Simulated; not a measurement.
# Calculated records

```xyz
2
Lattice="3.307 0.000 0.000 0.000 3.307 0.000 0.000 0.000 3.307" Properties=species:S:1:pos:R:3 pbc="T T T" subject="ScAl (Pm-3m): the cell at rest" method="DFT LDA, scalar-relativistic, plane waves, PAW" program="unnamed code" settings_of_one_run="cutoff 420 eV, 12×12×12 k-mesh, Methfessel-Paxton occupations, smearing width 0.15 eV" cost="3 runs, 9.8 s in all on 4 threads of Arm Neoverse N1, shared host (the runs of this entry)" space_group_after_relaxation_within_0p01_a="Pm-3m" lattice_constant_a="3.307 Å" lattice_constant_b="3.307 Å" lattice_constant_c="3.307 Å" volume_per_atom="18.1 Å³"
Sc    1.654    1.654    1.654
Al    0.000    0.000    0.000
```

[Logs are printed without paths, hosts, clocks, repeated set-up lines and the standing remarks that a program may print on its own settings, such as how far it seeks lower states.]

[Hosts, paths, dates, database ids (printed as entryN), source tags and the programs' standing remarks are cut or masked in the printed files.]
